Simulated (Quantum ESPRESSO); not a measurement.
# Magnetic state of LiAg3Ir2O6 from several starts

Aim: find out which collinear order of LiAg3Ir2O6 costs least.

Program: Quantum ESPRESSO 7.5. Level of theory: LDA with U = 2 eV on Ir d (ortho-atomic projectors); plane waves with GBRV 1.5 LDA potentials, no spin-orbit coupling. Results are calculated unless marked as measured.

### Step 1. Set-up

Symmetry: C2/m, No. 12, monoclinic system. The conventional cell has a = 5.287 Å, b = 9.150 Å, c = 6.503 Å, α = 90.00°, β = 106.07°, γ = 90.00°. Li has 6 O at 2.04 to 2.16 Å nearest. Ag has 2 O at 2.09 Å nearest. Nearest to Ag lie 2 O at 1.94 Å. Nearest to Ir lie 6 O at 2.03 to 2.11 Å. O has 1 Ag at 1.94 Å and 2 Ir at 2.11 Å and 1 Li at 2.16 Å nearest. Nearest to O lie 2 Ir at 2.03 to 2.07 Å and 1 Li at 2.04 Å and 1 Ag at 2.09 Å. Farther neighbours and most contacts between anions are not listed.

As a file:

```cif
data_structure
_symmetry_space_group_name_H-M 'C2/m'
_symmetry_Int_Tables_number 12
_cell_length_a 5.2867
_cell_length_b 9.1501
_cell_length_c 6.5030
_cell_angle_alpha 90.000
_cell_angle_beta 106.065
_cell_angle_gamma 90.000
_cell_volume 302.29
loop_
_atom_site_label
_atom_site_type_symbol
_atom_site_symmetry_multiplicity
_atom_site_Wyckoff_symbol
_atom_site_fract_x
_atom_site_fract_y
_atom_site_fract_z
_atom_site_occupancy
Li1 Li 2 a 0.00000 0.00000 0.00000 1
Ag1 Ag 4 h 0.50000 0.33200 0.50000 1
Ag2 Ag 2 d 0.50000 0.00000 0.50000 1
Ir1 Ir 4 g 0.50000 0.83390 0.00000 1
O1 O 4 i 0.40500 0.00000 0.19000 1
O2 O 8 j 0.39500 0.33200 0.16600 1
```

The cell comes from the Crystallography Open Database.

### Step 2. Run 1, typed as ferro ++

The signs are those of the starting moments on the seeded atoms, the atoms that are given a moment.

File pw.in:

```
&CONTROL
  calculation = 'scf'
  prefix = 'pwscf'
  outdir = './tmp'
  pseudo_dir = './pseudo'
  disk_io = 'nowf'
/
&SYSTEM
  ibrav = 0
  celldm(1) = 8
  nat = 12
  ntyp = 4
  ecutwfc = 40
  ecutrho = 280
  nbnd = 81
  occupations = 'smearing'
  smearing = 'fd'
  degauss = 0.00367493
  nspin = 2
  starting_magnetization(1) = 0
  starting_magnetization(2) = 0
  starting_magnetization(3) = 0.0667
  starting_magnetization(4) = 0
/
&ELECTRONS
  conv_thr = 2.4d-08
  electron_maxstep = 150
  mixing_beta = 0.3
/
ATOMIC_SPECIES
Li      6.9400 li_lda_v1.4.uspp.F.UPF
Ag    107.8682 ag_lda_v1.4.uspp.F.UPF
Ir    192.2170 ir_lda_v1.2.uspp.F.UPF
O      15.9990 o_lda_v1.2.uspp.F.UPF
CELL_PARAMETERS alat
   0.6244009439412   -1.0806989383086    0.0000000000000
   0.6244009439412    1.0806989383086    0.0000000000000
  -0.4250844905124    0.0000000000000    1.4761234907103
ATOMIC_POSITIONS crystal
Li      0.0000000000    0.0000000000    0.0000000000
Ag      0.1680000000    0.8320000000    0.5000000000
Ag      0.8320000000    0.1680000000    0.5000000000
Ag      0.5000000000    0.5000000000    0.5000000000
Ir      0.6661000000    0.3339000000    0.0000000000
Ir      0.3339000000    0.6661000000    0.0000000000
O       0.4050000000    0.4050000000    0.1900000000
O       0.5950000000    0.5950000000    0.8100000000
O       0.0630000000    0.7270000000    0.1660000000
O       0.2730000000    0.9370000000    0.8340000000
O       0.9370000000    0.2730000000    0.8340000000
O       0.7270000000    0.0630000000    0.1660000000
K_POINTS automatic
4 4 4 0 0 0
HUBBARD {ortho-atomic}
U Ir-5d 2.0000
```

Started as:

```sh
> OMP_NUM_THREADS=1 mpirun -n 4 pw.x -nk 4 -in pw.in > pw.out
```

The log of the run:

```text
Program PWSCF v.7.5 starts

     Message from routine setup:
     using ibrav=0 with symmetry is DISCOURAGED, use correct ibrav instead

     K-points division:     npool     =       4
     Subspace diagonalization in iterative solution of the eigenvalue problem:

     G-vector sticks info
     --------------------
     sticks:   dense  smooth     PW     G-vecs:    dense   smooth      PW
     Sum        1921    1099    349                80675    34805    6159

     Using Slab Decomposition

     bravais-lattice index     =            0
     lattice parameter (alat)  =       8.0000  a.u.
     unit-cell volume          =    1019.9783 (a.u.)^3
     number of atoms/cell      =           12
     number of atomic types    =            4
     number of electrons       =       126.00
     number of Kohn-Sham states=           81
     kinetic-energy cutoff     =      40.0000  Ry
     charge density cutoff     =     280.0000  Ry
     scf convergence threshold =      2.4E-08
     mixing beta               =       0.3000
     number of iterations used =            8  plain     mixing
     Exchange-correlation= SLA  PZ   NOGX NOGC
                           (   1   1   0   0   0   0   0)
     Hubbard projectors: ortho-atomic
     Hubbard parameters of DFT+U (Dudarev formulation) in eV:
     U(Ir-5d) =  2.0000

     Internal variables: lda_plus_u =T, lda_plus_u_kind = 0

     Internal variables: orbital_resolved =F, hub_pot_fix =F, apply_U = F

     celldm(1)=   8.000000  celldm(2)=   0.000000  celldm(3)=   0.000000
     celldm(4)=   0.000000  celldm(5)=   0.000000  celldm(6)=   0.000000

     crystal axes: (cart. coord. in units of alat)
               a(1) = (   0.624401  -1.080699   0.000000 )
               a(2) = (   0.624401   1.080699   0.000000 )
               a(3) = (  -0.425084   0.000000   1.476123 )

     reciprocal axes: (cart. coord. in units 2 pi/alat)
               b(1) = (  0.800768 -0.462664  0.230600 )
               b(2) = (  0.800768  0.462664  0.230600 )
               b(3) = ( -0.000000  0.000000  0.677450 )

     PseudoPot. # 1 for Li read from file:
     li_lda_v1.4.uspp.F.UPF
     Pseudo is Ultrasoft, Zval =  3.0
     Generated by new atomic code, or converted to UPF format
     Using radial grid of  751 points,  5 beta functions with:
                l(1) =   0
                l(2) =   0
                l(3) =   0
                l(4) =   1
                l(5) =   1
     Q(r) pseudized with 10 coefficients,  rinner =    1.150   1.150   1.150

     PseudoPot. # 2 for Ag read from file:
     ag_lda_v1.4.uspp.F.UPF
     Pseudo is Ultrasoft + core correction, Zval = 19.0
     Generated by new atomic code, or converted to UPF format
     Using radial grid of  887 points,  6 beta functions with:
                l(1) =   0
                l(2) =   0
                l(3) =   1
                l(4) =   1
                l(5) =   2
                l(6) =   2
     Q(r) pseudized with  6 coefficients,  rinner =    1.300   1.300   1.300
                                                       1.300   1.300

     PseudoPot. # 3 for Ir read from file:
     ir_lda_v1.2.uspp.F.UPF
     Pseudo is Ultrasoft + core correction, Zval = 15.0
     Generated by new atomic code, or converted to UPF format
     Using radial grid of  983 points,  7 beta functions with:
                l(1) =   0
                l(2) =   0
                l(3) =   1
                l(4) =   1
                l(5) =   1
                l(6) =   2
                l(7) =   2
     Q(r) pseudized with  8 coefficients,  rinner =    1.400   1.400   1.400
                                                       1.400   1.400

     PseudoPot. # 4 for O  read from file:
     o_lda_v1.2.uspp.F.UPF
     Pseudo is Ultrasoft + core correction, Zval =  6.0
     Generated by new atomic code, or converted to UPF format
     Using radial grid of  737 points,  5 beta functions with:
                l(1) =   0
                l(2) =   0
                l(3) =   1
                l(4) =   1
                l(5) =   2
     Q(r) pseudized with  8 coefficients,  rinner =    0.900   0.900   0.900
                                                       0.900   0.900

     atomic species   valence    mass     pseudopotential
     Li                3.00     6.94000     Li( 1.00)
     Ag               19.00   107.86820     Ag( 1.00)
     Ir               15.00   192.21700     Ir( 1.00)
     O                 6.00    15.99900     O ( 1.00)

     Starting magnetic structure
     atomic species   magnetization
     Li              0.000
     Ag              0.000
     Ir              0.067
     O               0.000

      4 Sym. Ops., with inversion, found

   Cartesian axes

     site n.     atom                  positions (alat units)
         1        Li     tau(   1) = (   0.0000000   0.0000000   0.0000000  )
         2        Ag     tau(   2) = (   0.4118587   0.7175841   0.7380617  )
         3        Ag     tau(   3) = (   0.4118587  -0.7175841   0.7380617  )
         4        Ag     tau(   4) = (   0.4118587   0.0000000   0.7380617  )
         5        Ir     tau(   5) = (   0.6244009  -0.3590082   0.0000000  )
         6        Ir     tau(   6) = (   0.6244009   0.3590082   0.0000000  )
         7        O      tau(   7) = (   0.4249987   0.0000000   0.2804635  )
         8        O      tau(   8) = (   0.3987187  -0.0000000   1.1956600  )
         9        O      tau(   9) = (   0.4227127   0.7175841   0.2450365  )
        10        O      tau(  10) = (   0.4010047   0.7175841   1.2310870  )
        11        O      tau(  11) = (   0.4010047  -0.7175841   1.2310870  )
        12        O      tau(  12) = (   0.4227127  -0.7175841   0.2450365  )

     number of k points=    24  Fermi-Dirac smearing, width (Ry)=  0.0037
                       cart. coord. in units 2pi/alat
        k(    1) = (   0.0000000   0.0000000   0.0000000), wk =   0.0156250
        k(    2) = (   0.0000000   0.0000000   0.1693625), wk =   0.0312500
        k(    3) = (   0.0000000   0.0000000  -0.3387250), wk =   0.0156250
        k(    4) = (   0.2001919   0.1156659   0.0576500), wk =   0.0625000
        k(    5) = (   0.2001919   0.1156659   0.2270125), wk =   0.0625000
        [... 19 further k-points ...]

     Dense  grid:    80675 G-vectors     FFT dimensions: (  54,  54,  72)

     Smooth grid:    34805 G-vectors     FFT dimensions: (  45,  45,  50)

     Check: negative core charge=   -0.000002
     Generating pointlists ...
     new r_m :   0.1989 (alat units)  1.5915 (a.u.) for type    1
     new r_m :   0.1888 (alat units)  1.5107 (a.u.) for type    2
     new r_m :   0.1975 (alat units)  1.5802 (a.u.) for type    3
     new r_m :   0.1888 (alat units)  1.5107 (a.u.) for type    4

     Initial potential from superposition of free atoms

     starting charge     123.0491, renormalised to     126.0000

     negative rho (up, down):  3.868E-01 3.383E-01

     STARTING HUBBARD OCCUPATIONS:

     =================== HUBBARD OCCUPATIONS ===================
     ------------------------ ATOM    5 ------------------------
     Tr[ns(  5)] (up, down, total) =   5.00000  3.50000  8.50000
     Atomic magnetic moment for atom   5 =   1.50000
     [... lines left out ...]
     ------------------------ ATOM    6 ------------------------
     Tr[ns(  6)] (up, down, total) =   5.00000  3.50000  8.50000
     Atomic magnetic moment for atom   6 =   1.50000
     [... lines left out ...]
     Number of occupied Hubbard levels =   17.0000

     Atomic wfc used for Hubbard projectors are orthogonalized

     Starting wfcs are   92 randomized atomic wfcs

     Self-consistent Calculation

     iteration #  1     ecut=    40.00 Ry     beta= 0.30
     Davidson diagonalization with overlap
     ethr =  1.00E-02,  avg # of iterations =  2.5

     =================== HUBBARD OCCUPATIONS ===================
     ------------------------ ATOM    5 ------------------------
     Tr[ns(  5)] (up, down, total) =   3.46303  3.16058  6.62361
     Atomic magnetic moment for atom   5 =   0.30244
     [... lines left out ...]
     ------------------------ ATOM    6 ------------------------
     Tr[ns(  6)] (up, down, total) =   3.46303  3.16058  6.62361
     Atomic magnetic moment for atom   6 =   0.30244
     [... lines left out ...]
     Number of occupied Hubbard levels =   13.2472

     negative rho (up, down):  3.574E-01 3.175E-01

     total energy              =   -1455.70479303 Ry
     estimated scf accuracy    <      11.83724163 Ry

     total magnetization       =     0.50 Bohr mag/cell
     absolute magnetization    =     0.87 Bohr mag/cell

     iteration #  2     ecut=    40.00 Ry     beta= 0.30
     Davidson diagonalization with overlap
     ethr =  9.39E-03,  avg # of iterations =  2.2

     negative rho (up, down):  3.455E-01 3.055E-01

     total energy              =   -1457.91238050 Ry
     estimated scf accuracy    <       2.36841994 Ry

     total magnetization       =     1.46 Bohr mag/cell
     absolute magnetization    =     1.60 Bohr mag/cell

     iteration #  3     ecut=    40.00 Ry     beta= 0.30
     Davidson diagonalization with overlap
     ethr =  1.88E-03,  avg # of iterations =  2.1

     negative rho (up, down):  3.429E-01 3.081E-01

     total energy              =   -1458.25452379 Ry
     estimated scf accuracy    <       0.65112743 Ry

     total magnetization       =     0.40 Bohr mag/cell
     absolute magnetization    =     0.52 Bohr mag/cell

     [... further iterations left out ...]

     iteration # 15     ecut=    40.00 Ry     beta= 0.30
     Davidson diagonalization with overlap
     ethr =  7.03E-10,  avg # of iterations =  1.8

     negative rho (up, down):  3.332E-01 2.975E-01

     total energy              =   -1458.35622881 Ry
     estimated scf accuracy    <       0.00000022 Ry

     total magnetization       =     1.65 Bohr mag/cell
     absolute magnetization    =     1.75 Bohr mag/cell

     iteration # 16     ecut=    40.00 Ry     beta= 0.30
     Davidson diagonalization with overlap
     ethr =  1.77E-10,  avg # of iterations =  3.1

     negative rho (up, down):  3.332E-01 2.975E-01

     total energy              =   -1458.35622892 Ry
     estimated scf accuracy    <       0.00000009 Ry

     total magnetization       =     1.65 Bohr mag/cell
     absolute magnetization    =     1.75 Bohr mag/cell

     iteration # 17     ecut=    40.00 Ry     beta= 0.30
     Davidson diagonalization with overlap
     ethr =  7.32E-11,  avg # of iterations =  2.5

     negative rho (up, down):  3.332E-01 2.976E-01

     total energy              =   -1458.35622895 Ry
     estimated scf accuracy    <       0.00000004 Ry

     total magnetization       =     1.65 Bohr mag/cell
     absolute magnetization    =     1.75 Bohr mag/cell

     iteration # 18     ecut=    40.00 Ry     beta= 0.30
     Davidson diagonalization with overlap
     ethr =  3.01E-11,  avg # of iterations =  2.5

     negative rho (up, down):  3.332E-01 2.976E-01

     Magnetic moment per site  (integrated on atomic sphere of radius R)
     atom   1 (R=0.199)  charge=  2.1733  magn=  0.0066
     atom   2 (R=0.189)  charge= 14.7256  magn=  0.0214
     atom   3 (R=0.189)  charge= 14.7256  magn=  0.0214
     atom   4 (R=0.189)  charge= 14.7005  magn=  0.0464
     atom   5 (R=0.198)  charge=  9.9088  magn=  0.3668
     atom   6 (R=0.198)  charge=  9.9088  magn=  0.3668
     atom   7 (R=0.189)  charge=  5.2699  magn=  0.0939
     atom   8 (R=0.189)  charge=  5.2699  magn=  0.0939
     atom   9 (R=0.189)  charge=  5.2677  magn=  0.0676
     atom  10 (R=0.189)  charge=  5.2677  magn=  0.0676
     atom  11 (R=0.189)  charge=  5.2677  magn=  0.0676
     atom  12 (R=0.189)  charge=  5.2677  magn=  0.0676

     End of self-consistent calculation

     =================== HUBBARD OCCUPATIONS ===================
     ------------------------ ATOM    5 ------------------------
     Tr[ns(  5)] (up, down, total) =   3.85416  3.37004  7.22421
     Atomic magnetic moment for atom   5 =   0.48412
     [... lines left out ...]
     ------------------------ ATOM    6 ------------------------
     Tr[ns(  6)] (up, down, total) =   3.85416  3.37004  7.22421
     Atomic magnetic moment for atom   6 =   0.48412
     [... lines left out ...]
     Number of occupied Hubbard levels =   14.4484

     [... lines left out ...]
     the Fermi energy is    11.2308 ev

!    total energy              =   -1458.35622897 Ry
     estimated scf accuracy    <          5.8E-09 Ry
     smearing contrib. (-TS)   =      -0.00350579 Ry
     internal energy E=F+TS    =   -1458.35272318 Ry

     The total energy is F=E-TS. E is the sum of the following terms:
     one-electron contribution =    -608.45379913 Ry
     hartree contribution      =     366.90218421 Ry
     xc contribution           =    -231.88629015 Ry
     ewald contribution        =    -985.12828800 Ry
     Hubbard energy            =       0.21346989 Ry

     total magnetization       =     1.65 Bohr mag/cell
     absolute magnetization    =     1.75 Bohr mag/cell

     convergence has been achieved in  18 iterations

=------------------------------------------------------------------------------=
   JOB DONE.
=------------------------------------------------------------------------------=
```

Elapsed: 2.9 min, on 4 MPI ranks of Arm Neoverse V2, shared host; peak memory 1.1 GiB; 12 min of CPU time.

Spin moment in the atom's sphere by atom:

```
atom  spin moment in the atom's sphere (μB)
 Li1                                  0.007
 Ag2                                  0.021
 Ag3                                  0.021
 Ag4                                  0.046
 Ir5                                  0.367
 Ir6                                  0.367
  O7                                  0.094
  O8                                  0.094
  O9                                  0.068
 O10                                  0.068
 O11                                  0.068
 O12                                  0.068
```

Numbers from this step:

| Quantity | Value |
| --- | --- |
| smearing term TS | 0.04770 eV |
| magnetization | 1.652 μB |
| absolute magnetization | 1.749 μB |
| final state | ferromagnetic |

Spin density in the bc plane of the conventional cell at fractional x = 0.000, with atoms of Li and Ag and Ir within 0.2 Å of it.

Ten even steps from '0' (-0.32 e/Å³) to '9' (0.31 e/Å³), each cell a mean:
```
55555568557655577467555555
55555555775555556865555555
55555555555555555555555555
55555555555566555555555555
55555555555555555555555555
55555555555555555555555555
55555555555555555555555555
55555555555556555555555555
55555555555555555555555555
55555555555556555555555555
55555555555555555555555555
55555555555555555555555555
55555555555555555555555555
55555555555556555555555555
55555555555556555555555555
55555555665555555655555555
55555556776555566866555555
55555579139755687069655555
```
Columns run along b (9.2 Å), rows up along c (6.5 Å), edges of the conventional cell, whose origin can differ from the input's. Atoms in or near the plane, at fractional coordinates: Li at (0.00, 0.00), Ag at (0.83, 0.50), Ag at (0.17, 0.50), Ag at (0.50, 0.50), Ir at (0.33, 0.00), Ir at (0.67, 0.00).

Valence density in the bc plane of the conventional cell at fractional x = 0.000, with atoms of Li and Ag and Ir within 0.2 Å of it. It is the smooth field of the valence electrons, not physical close to the nuclei.

Ten steps, logarithmic in the rise over the least value, from '0' (-6 e/Å³) to '9' (13 e/Å³), each cell a mean:
```
97777778888777788888777778
77777778888777778887777777
77778877777788777777788777
77778877777788877777788777
77777777777788777777777777
77777777777777777777777777
77778877777788777777788777
77899987777899877777899877
77899987777999987778999977
77899987777899987778999877
77789877777888877777888877
77777777777777777777777777
77777777777777777777777777
77778777777788777777788777
77788877777788877777788777
77777777887777777887777777
87777778888777788988777777
98777788678777788088777779
```
Columns run along b (9.2 Å), rows up along c (6.5 Å), edges of the conventional cell, whose origin can differ from the input's. Atoms in or near the plane, at fractional coordinates: Li at (0.00, 0.00), Ag at (0.83, 0.50), Ag at (0.17, 0.50), Ag at (0.50, 0.50), Ir at (0.33, 0.00), Ir at (0.67, 0.00).

(Part 1 of 2 ends here.)

[Logs and program files are shortened in this print: banners, set-up blocks, solver, clock and traceback lines can be left out without a mark of their own.]

[Logs are printed without paths, hosts, clocks, repeated set-up lines and the standing remarks that a program may print on its own settings, such as how far it seeks lower states.]

[Hosts, paths, dates, database ids (printed as entryN), source tags and the programs' standing remarks are cut or masked in the printed files.]

[Where a cell is said to come from a database of computed structures, the database is the Materials Project.]
